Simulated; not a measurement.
**Phonons of CaCd (Pm-3m) against volume**

Aim: how the phonons of CaCd (Pm-3m) shift with volume, and the thermal expansion that follows.

Program: an electronic-structure code. Level of theory: DFT PBEsol, scalar-relativistic, plane waves, PAW; PAW set soft_1. Results are calculated unless marked as measured.

### Step 1. The starting structure

It takes space group Pm-3m (No. 221, cubic). Conventional cell: a = 3.770 Å, b = 3.770 Å, c = 3.770 Å, α = 90.00°, β = 90.00°, γ = 90.00°. Nearest to Ca lie 8 Cd at 3.26 Å. Cd has 8 Ca at 3.26 Å nearest. Farther neighbours are not listed.

### Step 2. The dispersion

The cell comes from relaxations at this level that are not shown. Stability and thermal properties need the whole zone. Linear response on a 4×4×4 q mesh gives force constants as far as a supercell of that size would.

The input, input.yaml:

```yaml
crystal:
  lattice:
    - [3.7695974723, 0.0, 0.0]
    - [0.0, 3.7695974723, 0.0]
    - [0.0, 0.0, 3.7695974723]
  atoms:
    - { symbol: Ca, position: [0.0, 0.0, 0.0] }
    - { symbol: Cd, position: [0.5, 0.5, 0.5] }
kpoints:
  mp_grid: { grid: [12, 12, 12] }
hamiltonian:
  xc: pbesol
  pseudopotentials: { kind: paw, paw: { folder: soft_1 }, xc_functional: pbe }
scf:
  occupations: { method: methfessel_paxton, width: 0.2 }
output:
  eigenvalues: true
phonons:
  method: dfpt
  qmesh: [4, 4, 4]
  temperatures: { t_max: 1000, t_step: 50 }
  qpath:
    path:
      - [[0.0, 0.0, 0.0], [0.0, 0.5, 0.0], [0.5, 0.5, 0.0], [0.0, 0.0, 0.0], [0.5, 0.5, 0.5], [0.0, 0.5, 0.0]]
      - [[0.5, 0.5, 0.5], [0.5, 0.5, 0.0]]
    npoints: 10
```

Launch:

```
> dft run input.yaml --threads 4 --pin off --max-ram 10240MiB --backend cpu --events-out ev --progress --plain --runs-dir out
```

Numbers of over 12 decimals in the logs are rounded to 6 here.

Output:

```text
Engine: dft, aarch64-unknown-linux-gnu
Pseudopotentials: kind: paw
Pseudopotential: Ca, paw, valence charge 10, recommended cutoff 420 eV (normal), soft_1/Ca.paw
Pseudopotential: Cd, paw, valence charge 20, recommended cutoff 420 eV (normal), soft_1/Cd.paw
Functional definition: PBEsol
  exchange = pbesol_x
  correlation = pbesol_c
Crystal: 2 atoms, lattice volume = 53.565 Å³
Basis set: ecut = 420 eV, 1021 PW (Γ), exchange–correlation on 54×54×54 points (8 copies of the dense FFT grid, shifted against one another)
Bands: 19, of which v1, the nominal top of the filled ones, is band 15 counted from 1 (14 counted from 0)
Symmetry: 48 space group operations
k-points: 84 of 1728
Non-local potential: Ca, projectors of the file, l = 0: 3, l = 1: 2, l = 2: 2
Non-local potential: Cd, projectors of the file, l = 0: 3, l = 1: 2, l = 2: 2, l = 3: 1
PAW form: soft (Blöchl's): semilocal exchange-correlation on the pseudo side does not see the compensation charge
PAW frozen core: Ca, regenerated for the run's functional, and the local potential with it (the file was generated under x = pbe(κ = 0.804, μ = 0.219515), c = pbe(β = 0.066725))
PAW frozen core: Cd, regenerated for the run's functional, and the local potential with it (the file was generated under x = pbe(κ = 0.804, μ = 0.219515), c = pbe(β = 0.066725))
PAW one-centre angular grid: Ca, 110 points (default); XC on 64 Gauss nodes
PAW one-centre angular grid: Cd, 590 points (default); XC on 64 Gauss nodes
Initial density: superposition of atomic densities (chi_scale 0.1, normalization cell, long waves kept (reshape's long-wave potential 0.00 eV rms))
Initial wavefunctions: pseudopotential atomic-orbital guess
Functional: x = pbesol(κ = 0.804, μ = 0.123457), c = pbesol(β = 0.046)
SCF iter   1: F=—  HF=-9980.023295 eV  |F-HF|=—  |Δ(HF+E_count)|=         —  Δρ=7.16e-2  dr2=4.51e0  ethr=3.10e-3  ⟨swp⟩=5.7  Hψ=7867  notcnv=0
preconditioner: auto → Kerker (q_TF=auto, 2.477 Å⁻¹)  [metal: Δε(μ)=0.022 eV  Ē_g=6.427 eV  σ=0.200 eV  W_gap=0.09  n_scr=18 (ndim 8)  ℏωp=19.0 eV  f_vac=0.000  D(μ)=1.65/eV (n_scr^D=18)]
SCF iter   2: F=—  HF=-9978.865299 eV  |F-HF|=—  |Δ(HF+E_count)|=    1.16e0  S|Δr|=    0.00e0  Δρ=2.39e-2  dr2=7.02e-1  ethr=3.10e-3  ⟨swp⟩=2.2  Hψ=3817  notcnv=0
SCF iter   3: F=—  HF=-9978.639629 eV  |F-HF|=—  |Δ(HF+E_count)|=   2.26e-1  S|Δr|=    0.00e0  Δρ=1.11e-2  dr2=1.58e-1  ethr=2.34e-3  ⟨swp⟩=2.0  Hψ=2546  notcnv=0  defer=1
SCF iter   4: F=—  HF=-9978.582001 eV  |F-HF|=—  |Δ(HF+E_count)|=   5.76e-2  S|Δr|=    0.00e0  Δρ=3.13e-3  dr2=6.43e-3  ethr=5.28e-4  ⟨swp⟩=2.0  Hψ=2506  notcnv=0  defer=1
SCF iter   5: F=—  HF=-9978.580191 eV  |F-HF|=—  |Δ(HF+E_count)|=   1.81e-3  S|Δr|=    0.00e0  Δρ=7.64e-4  dr2=3.17e-4  ethr=2.14e-5  ⟨swp⟩=1.9  Hψ=2725  notcnv=0  defer=2
SCF iter   6: F=—  HF=-9978.580221 eV  |F-HF|=—  |Δ(HF+E_count)|=   2.96e-5  S|Δr|=    0.00e0  Δρ=2.18e-4  dr2=3.40e-5  ethr=1.06e-6  ⟨swp⟩=2.1  Hψ=2833  notcnv=0  defer=2
SCF iter   7: F=—  HF=-9978.580218 eV  |F-HF|=—  |Δ(HF+E_count)|=   3.40e-6  S|Δr|=    0.00e0  Δρ=3.87e-5  dr2=8.52e-7  ethr=1.13e-7  ⟨swp⟩=2.7  Hψ=2309  notcnv=0  defer=2
SCF iter   8: F=—  HF=-9978.580221 eV  |F-HF|=—  |Δ(HF+E_count)|=   3.28e-6  S|Δr|=    0.00e0  Δρ=6.72e-6  dr2=3.18e-8  ethr=2.84e-9  ⟨swp⟩=2.0  Hψ=1788  notcnv=0  defer=2
SCF iter   9: F=—  HF=-9978.580221 eV  |F-HF|=—  |Δ(HF+E_count)|=   2.75e-9  S|Δr|=    0.00e0  Δρ=7.86e-7  dr2=1.97e-10  ethr=1.06e-10  ⟨swp⟩=2.1  Hψ=2211  notcnv=0  defer=2
SCF iter  10: F=-9978.580221 eV  HF=-9978.580221 eV  |F-HF|=0.00e0  |Δ(HF+E_count)|=  1.86e-10  S|Δr|=    0.00e0  Δρ=1.28e-7  dr2=5.63e-12  ethr=1.00e-12  ⟨swp⟩=5.7  Hψ=6858  notcnv=0
SCF 1 converged in 10 iterations: F = -9978.580221 eV  dr2 = 5.63e-12
  greatest PAW one-centre occupation: 1.000 electrons in one spin orbital (limit 2), on the Cd atom at site 1 (counted from 0), in its partial waves of l = 0
Initial density: read from a saved state, or passed on in memory by an earlier SCF of this step, an earlier step, the calling program or the single point that the run made first
iter 1 solved again at ethr=3.14e-8 eV; its pass at ethr=3.10e-3 eV (dr2=9.41e-6 eV) is discarded
SCF iter   1: F=—  HF=-9978.580219 eV  |F-HF|=—  |Δ(HF+E_count)|=         —  Δρ=3.01e-7  dr2=3.34e-11  ethr=3.14e-8  ⟨swp⟩=3.1  Hψ=12137  notcnv=0
eigensolver tolerance schedule: the retry pair's looser diagonalisation over-reported the residual by 281523.11 of it (diagonalisation noise at an unbounded share of the residual, at the tolerance the schedule requests for it); recorded, not acted on — ethr = c·dr2/N_el stays at c = 1.0e-1
preconditioner: auto → Kerker (q_TF=auto, 2.477 Å⁻¹)  [metal: Δε(μ)=0.004 eV  Ē_g=13.806 eV  σ=0.200 eV  W_gap=0.02  n_scr=18 (ndim 8)  ℏωp=22.7 eV  f_vac=0.000  D(μ)=1.26/eV (n_scr^D=6)]
SCF iter   2: F=—  HF=-9978.580221 eV  |F-HF|=—  |Δ(HF+E_count)|=   1.34e-6  S|Δr|=    0.00e0  Δρ=1.04e-7  dr2=4.27e-12  ethr=1.00e-12  ⟨swp⟩=2.9  Hψ=7118  notcnv=0
SCF iter   3: F=-9978.580221 eV  HF=-9978.580221 eV  |F-HF|=1.82e-12  |Δ(HF+E_count)|=  1.82e-12  S|Δr|=    0.00e0  Δρ=6.44e-8  dr2=1.73e-12  ethr=1.00e-12  ⟨swp⟩=1.0  Hψ=3528  notcnv=0
SCF 2 converged in 3 iterations: F = -9978.580221 eV  dr2 = 1.73e-12
phonons: the bands overlap, so this run is a metal and interpolates without the dipole-dipole term. If the crystal is really an insulator or semiconductor, its LO-TO splitting is missing
NSCF: frozen V_eff on 84 k-points
NSCF: frozen V_eff on 196 k-points
DFPT response loops at q = (0, 0, 0) (fractional): preconditioner auto → Kerker (q_TF=auto, 2.477 Å⁻¹) (partly filled bands, converged f_vac=0.000); β = 1.00, the filter's whole step (`scf.mixing.beta` (0.50) is not read by the response loops under this deck's `scf.mixing.preconditioner`; to damp them name `kerker` or `kerker_dos`, under which they read `scf.mixing.beta`, and type it under 1.00, their step now; both keys bind the ground state too); Broyden in place of MSR1
NSCF: frozen V_eff on 1176 k-points
DFPT response loops at q = (0, 0, 0.25) (fractional): mixed as the last ones told, above
NSCF: frozen V_eff on 686 k-points
DFPT response loops at q = (0, 0, -0.5) (fractional): mixed as the last ones told, above
NSCF: frozen V_eff on 2016 k-points
DFPT response loops at q = (0, 0.25, 0.25) (fractional): mixed as the last ones told, above
NSCF: frozen V_eff on 1176 k-points
DFPT response loops at q = (0, 0.25, -0.5) (fractional): mixed as the last ones told, above
NSCF: frozen V_eff on 686 k-points
DFPT response loops at q = (0, -0.5, -0.5) (fractional): mixed as the last ones told, above
NSCF: frozen V_eff on 1872 k-points
DFPT response loops at q = (0.25, 0.25, 0.25) (fractional): mixed as the last ones told, above
NSCF: frozen V_eff on 2016 k-points
DFPT response loops at q = (0.25, 0.25, -0.5) (fractional): mixed as the last ones told, above
NSCF: frozen V_eff on 1176 k-points
DFPT response loops at q = (0.25, -0.5, -0.5) (fractional): mixed as the last ones told, above
NSCF: frozen V_eff on 392 k-points
DFPT response loops at q = (-0.5, -0.5, -0.5) (fractional): mixed as the last ones told, above
SCF converged after 10 iterations
Stability not checked: this state was not tested for a lower state beside it, because cold or Methfessel-Paxton smearing, or corrected tetrahedra, fill the levels in a way that the test cannot read (fill_not_monotonic; see scf.lower_state_search)
Free energy (F): -9978.580221 eV
Harris-Foulkes:  -9978.580221 eV  (|F-HF|=0.00e0)
Internal energy: -9978.580528 eV  (E = F + TS)
E sigma→0 (E₀):  -9978.580298 eV
Entropy (-TS):   0.000307 eV (0.153 meV/atom)
Fermi energy:    9.737834 eV
--- Per-component energies (eV) ---
  E_band       = -604.688361
  E_kinetic    = 695.007798
  E_local      = -4288.017491  (includes V_loc(G=0)·N_el)
  E_nonlocal   = 211.350474
  E_hartree    = 1878.463050
  E_xc         = -282.636112
  E_vxc        = -354.401524  (∫ρ·V_xc dr)
  E_paw        = -4870.961173  (= ΣΔE_a)
  E_vpaw       = -625.554059  (= ΣTr[D̂ρ^β])
  E_aug_tail   = 0.000310  (compensation charges beyond the density's cutoff)
  E_ewald      = -3322.248139
  E_core_change = 0.460755  (= ΣΔE_core)
  E_smearing   = 0.000307  (= −TS)
  E_closure    = -0.000000  (closes the sum)
  Σ components = -9978.580221   (vs F -9978.580221, Δ=0.00e0)
--- Band table (eV; the first three rows and the last of 84) ---
  k-point 0: bands = [... 11 lower, 1.2941, 1.2941, 3.3525, 11.2649, 11.2649, 14.1307, 14.1307, 14.1307]
  k-point 1: bands = [... 11 lower, 1.2893, 1.2953, 3.4366, 11.1186, 11.2795, 13.5476, 13.5476, 13.8991]
  k-point 2: bands = [... 11 lower, 1.2763, 1.2986, 3.6877, 10.5758, 11.3204, 13.0427, 13.0427, 13.6489]
  k-point 83: bands = [... 11 lower, 1.4748, 1.4748, 9.0981, 9.0981, 9.0981, 9.8246, 14.1264, 14.1264]
--- Phonons (Γ-DFPT): 2 representative perturbations + reference (Σ response iterations 7) ---
  ASR residual: 1.587e-5 → 0.000e0 eV/Å²; symmetrization residual: 7.502e-6 eV/Å²
  ASR residual per site (eV/Å²): 1.59e-5 9.55e-7
  Γ frequencies (cm⁻¹): 0.00 0.00 0.00 149.86 149.86 149.86
--- Phonons (arbitrary-q DFPT): 10 irreducible q on the 4×4×4 mesh ---
  q = [0.0000, 0.0000, 0.0000] (star 1, of the zone-centre solve; hermiticity 6.15e-6, symmetrization 4.97e-12): -0.00 0.00 0.00 149.86 149.86 149.86
  q = [0.0000, 0.0000, 0.2500] (star 6, 4 solved perturbations in 1848 linear systems a pass and spin channel, the states on 588 of 1728 k-point pairs; hermiticity 3.43e-6, symmetrization 5.45e-13): 52.92 52.92 58.35 142.79 142.79 156.63
  q = [0.0000, 0.0000, -0.5000] (star 3, 4 solved perturbations in 1078 linear systems a pass and spin channel, the states on 343 of 1728 k-point pairs; hermiticity 1.67e-13, symmetrization 3.82e-12): 65.56 79.99 79.99 133.09 133.09 170.74
  q = [0.0000, 0.2500, 0.2500] (star 12, 4 solved perturbations in 3108 linear systems a pass and spin channel, the states on 1008 of 1728 k-point pairs; hermiticity 3.11e-6, symmetrization 5.44e-13): 35.57 67.31 75.58 135.88 155.19 163.82
  q = [0.0000, 0.2500, -0.5000] (star 12, 6 solved perturbations on 588 of 1728 k-point pairs; hermiticity 2.03e-6, symmetrization 6.77e-14): 45.41 62.60 81.39 126.70 159.83 175.90
  q = [0.0000, -0.5000, -0.5000] (star 3, 4 solved perturbations in 1078 linear systems a pass and spin channel, the states on 343 of 1728 k-point pairs; hermiticity 7.09e-7, symmetrization 1.26e-12): 33.65 33.65 81.49 118.88 180.68 180.68
  q = [0.2500, 0.2500, 0.2500] (star 8, 2 solved perturbations on 936 of 1728 k-point pairs; hermiticity 2.72e-6, symmetrization 2.41e-12): 59.67 59.67 70.52 149.48 162.73 162.73
  q = [0.2500, 0.2500, -0.5000] (star 12, 4 solved perturbations in 3108 linear systems a pass and spin channel, the states on 1008 of 1728 k-point pairs; hermiticity 1.58e-6, symmetrization 7.62e-12): 44.01 64.48 76.05 154.78 160.67 177.53
  q = [0.2500, -0.5000, -0.5000] (star 6, 4 solved perturbations in 1848 linear systems a pass and spin channel, the states on 588 of 1728 k-point pairs; hermiticity 1.18e-6, symmetrization 1.37e-12): 52.69 52.69 75.73 154.19 181.26 181.26
  q = [-0.5000, -0.5000, -0.5000] (star 1, 2 solved perturbations on 196 of 1728 k-point pairs; hermiticity 3.92e-13, symmetrization 1.52e-11): 65.70 65.70 65.70 181.69 181.69 181.69
  sum rule: each row above includes the acoustic sum rule's correction from the zone centre's row sums; it moved no ω² by more than (0.33 cm⁻¹)²
  mesh force constants: q→R imaginary residual 2.50e-18; ASR residual 1.587e-5 → 0.000e0 eV/Å²; symmetrization residual 3.997e-15 eV/Å²
  interpolated dispersion: 62 rows × 6 modes
  density of states and harmonic sums: on the 16×16×16 q-mesh, interpolated from the force constants of a 4×4×4 supercell (no non-analytic term)
  largest difference from the sums on the solved wave vectors: F 1.40e-2 eV, S 1.80e-5 and C_V 3.98e-6 eV/K
  zero-point energy: 0.040502 eV/cell   skipped modes (ω ≤ 0): 3   left out of the sums: 1.22e-4 of the cell's modes: C_V's classical limit lies that fraction below 3 k_B per atom; for a crystal, a wire or a layer, F and S can be off by more, and a phonons.interpolated_qmesh denser along its periods is the remedy for the sampling
```

It took 6.2 min on 4 threads of Arm Neoverse V2, shared host; peak memory 2.4 GiB; 24 min of CPU time.

Numbers from this step:

| Item | Value |
| --- | --- |
| volume per atom | 26.78 Å³ |
| gap on the k-mesh | 0 eV |
| sum-rule residual before enforcement | 1.59e-5 eV/Å² |
| lowest frequency on the path | 0 cm⁻¹ |
| point group | m-3m |
| highest frequency on the path or at a solved wavevector | 181.7 cm⁻¹ |
| mean frequency | 108.9 cm⁻¹ |
| Debye temperature (second moment) | 223 K |
| logarithmic mean frequency | 95.6 cm⁻¹ |
| highest optical mode at the zone centre (no LO-TO term) | 149.9 cm⁻¹ |
| lowest optical zone-centre mode | 149.9 cm⁻¹ |
| lowest mode on the q mesh (acoustic modes at Γ apart) | 33.65 cm⁻¹ |
| zero-point energy per atom | 20.25 meV |
| heat capacity at 300 K | 24.27 J/(mol atoms K) |
| vibrational entropy at 300 K | 44.74 J/(mol atoms K) |
| edges of the widest gap between branches, on path and mesh | 81.6, 118.9 cm⁻¹ |

Frequencies (cm⁻¹) solved at each irreducible wavevector; negative means imaginary. Frequencies by wavevector, by row:

| q in reciprocal lattice units | star | mode 1 | mode 2 | mode 3 | mode 4 | mode 5 | mode 6 |
| --- | --- | --- | --- | --- | --- | --- | --- |
| 0 0 0 | 1 | 0 | 0 | 0 | 149.9 | 149.9 | 149.9 |
| 0 0 0.25 | 6 | 52.9 | 52.9 | 58.4 | 142.8 | 142.8 | 156.6 |
| 0 0 -0.5 | 3 | 65.6 | 80 | 80 | 133.1 | 133.1 | 170.7 |
| 0 0.25 0.25 | 12 | 35.6 | 67.3 | 75.6 | 135.9 | 155.2 | 163.8 |
| 0 0.25 -0.5 | 12 | 45.4 | 62.6 | 81.4 | 126.7 | 159.8 | 175.9 |
| 0 -0.5 -0.5 | 3 | 33.6 | 33.6 | 81.5 | 118.9 | 180.7 | 180.7 |
| 0.25 0.25 0.25 | 8 | 59.7 | 59.7 | 70.5 | 149.5 | 162.7 | 162.7 |
| 0.25 0.25 -0.5 | 12 | 44 | 64.5 | 76 | 154.8 | 160.7 | 177.5 |
| 0.25 -0.5 -0.5 | 6 | 52.7 | 52.7 | 75.7 | 154.2 | 181.3 | 181.3 |
| -0.5 -0.5 -0.5 | 1 | 65.7 | 65.7 | 65.7 | 181.7 | 181.7 | 181.7 |

Symmetry leaves 10 wavevectors to solve. The lowest mode among them, the acoustic zeros apart, lies at q = (0, -0.5, -0.5) and is real, 33.6 cm⁻¹.

### Step 3. Relaxing at another volume, volume ratio 0.97

The volume is scaled by 0.97 and held; symmetry leaves nothing to relax, so this is a single point. The modes can then be followed against volume.

input.yaml, the sections that differ from step 2:

```yaml
crystal:
  lattice:
    - [3.7315181267, 0.0, 0.0]
    - [0.0, 3.7315181267, 0.0]
    - [0.0, 0.0, 3.7315181267]
  atoms:
    - { symbol: Ca, position: [0.0, 0.0, 0.0] }
    - { symbol: Cd, position: [0.5, 0.5, 0.5] }
output:
  forces: true
  stress: true
  eigenvalues: true
# kpoints, hamiltonian, scf: as in step 2
# phonons: removed
```

Output:

```text
[...]
Crystal: 2 atoms, lattice volume = 51.959 Å³
Basis set: ecut = 420 eV, 1021 PW (Γ), exchange–correlation on 50×50×50 points (8 copies of the dense FFT grid, shifted against one another)
Bands: 19, of which v1, the nominal top of the filled ones, is band 15 counted from 1 (14 counted from 0)
Symmetry: 48 space group operations
[...]
k-points: 84 of 1728
[...]
--- Band table (eV; the first three rows and the last of 84) ---
  k-point 0: bands = [... 11 lower, 1.6418, 1.6418, 3.6212, 11.6513, 11.6513, 14.6102, 14.6102, 14.6102]
  k-point 1: bands = [... 11 lower, 1.6367, 1.6431, 3.7077, 11.5076, 11.6653, 14.0127, 14.0127, 14.3947]
  k-point 2: bands = [... 11 lower, 1.6229, 1.6467, 3.9663, 10.9706, 11.7045, 13.4880, 13.4880, 14.1371]
  k-point 83: bands = [... 11 lower, 1.8346, 1.8346, 9.4223, 9.4223, 9.4223, 10.3056, 14.6570, 14.6570]
[key lines of the parts left out:]
SCF converged after 8 iterations
Free energy (F): -9978.574503 eV
Fermi energy:    10.114005 eV
P = ⅓ Tr σ = 1.1679 GPa (11.679 kbar)
```

Run time: 1.2 s. Hardware: 4 threads; peak memory 0.36 GiB.

This step gave:

```yaml
pressure: 1.168 GPa
volume_per_atom: 25.98 Å³
```

The run ends at a pressure of 1.17 GPa.

(Continued in part 2 of 2.)

[Logs are printed without paths, hosts, clocks, repeated set-up lines and the standing remarks that a program may print on its own settings, such as how far it seeks lower states.]

[Hosts, paths, dates, database ids (printed as entryN), source tags and the programs' standing remarks are cut or masked in the printed files.]
